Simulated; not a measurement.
Computed results, one entry a study. Some values are withheld and marked by numbers in brackets.

**Electron–phonon scattering in Mg (P6_3/mmc)**

It takes space group P6_3/mmc (No. 194, hexagonal). The conventional cell has a = 3.208 Å, b = 3.208 Å, c = 5.152 Å, α = 90.00°, β = 90.00°, γ = 120.00°. Mg has 12 Mg at 3.17 to 3.21 Å nearest.

```yaml
method: DFT PBE, scalar-relativistic, plane waves, PAW
program: unnamed code
settings_of_one_run: cutoff 420 eV, 12×12×6 k-mesh, Methfessel-Paxton occupations, smearing width 0.2 eV, 24×24×12 scattering mesh, 6×6×3 q-mesh
cost: 8 runs, 17 min in all on 4 threads of Intel Xeon Platinum 8488C (Sapphire Rapids), shared host (the runs of this entry)
notes: The resistivity is not converged: the component that moves most changes by 43 % between the two finest meshes at 300 K. In the run quoted no mode is imaginary at the wavevectors of the 6×6×3 mesh; wavevectors off that mesh are interpolated. Only scattering by harmonic phonons counts; impurities, grain boundaries and thermal expansion are left out.
run: PBE, q 6×6×3, k 12×12×6, scattering 24×24×12
coupling_constant_lambda: 0.248
log_mean_phonon_energy_omega_log: 20.2 meV
states_at_the_fermi_level: 0.414 states/eV/spin/cell
resistivity_at_300_k: [1]
drude_plasma_energy: 7.26, 7.26, 7.64 eV (xx, yy, zz)
resistivity_times_mean_free_path: 10.3, 10.3, 9.87 × 10⁻¹⁶ Ω m² (xx, yy, zz)
hall_coefficient_at_300_k: -7.1, -7.1, -12 (field along x, y, z) × 10⁻¹¹ m³/C
change_between_its_two_finest_scattering_meshes: λ 5 %, resistivity at 300 K 43 %
time_of_that_run: 14 min
```

**Question.** What are the withheld values?

[1] resistivity at 300 K (Mg (P6_3/mmc)): 4.43, 4.43, 3.94 μΩ cm (xx, yy, zz). The high-temperature form ρ = 2π k_B T λ_tr/(ħ ε₀ ω_p²) gives 4.77 μΩ cm along x at 300 K, against 4.43 from the Boltzmann equation.

[Logs are printed without paths, hosts, clocks, repeated set-up lines and the standing remarks that a program may print on its own settings, such as how far it seeks lower states.]

[Hosts, paths, dates, database ids (printed as entryN), source tags and the programs' standing remarks are cut or masked in the printed files.]
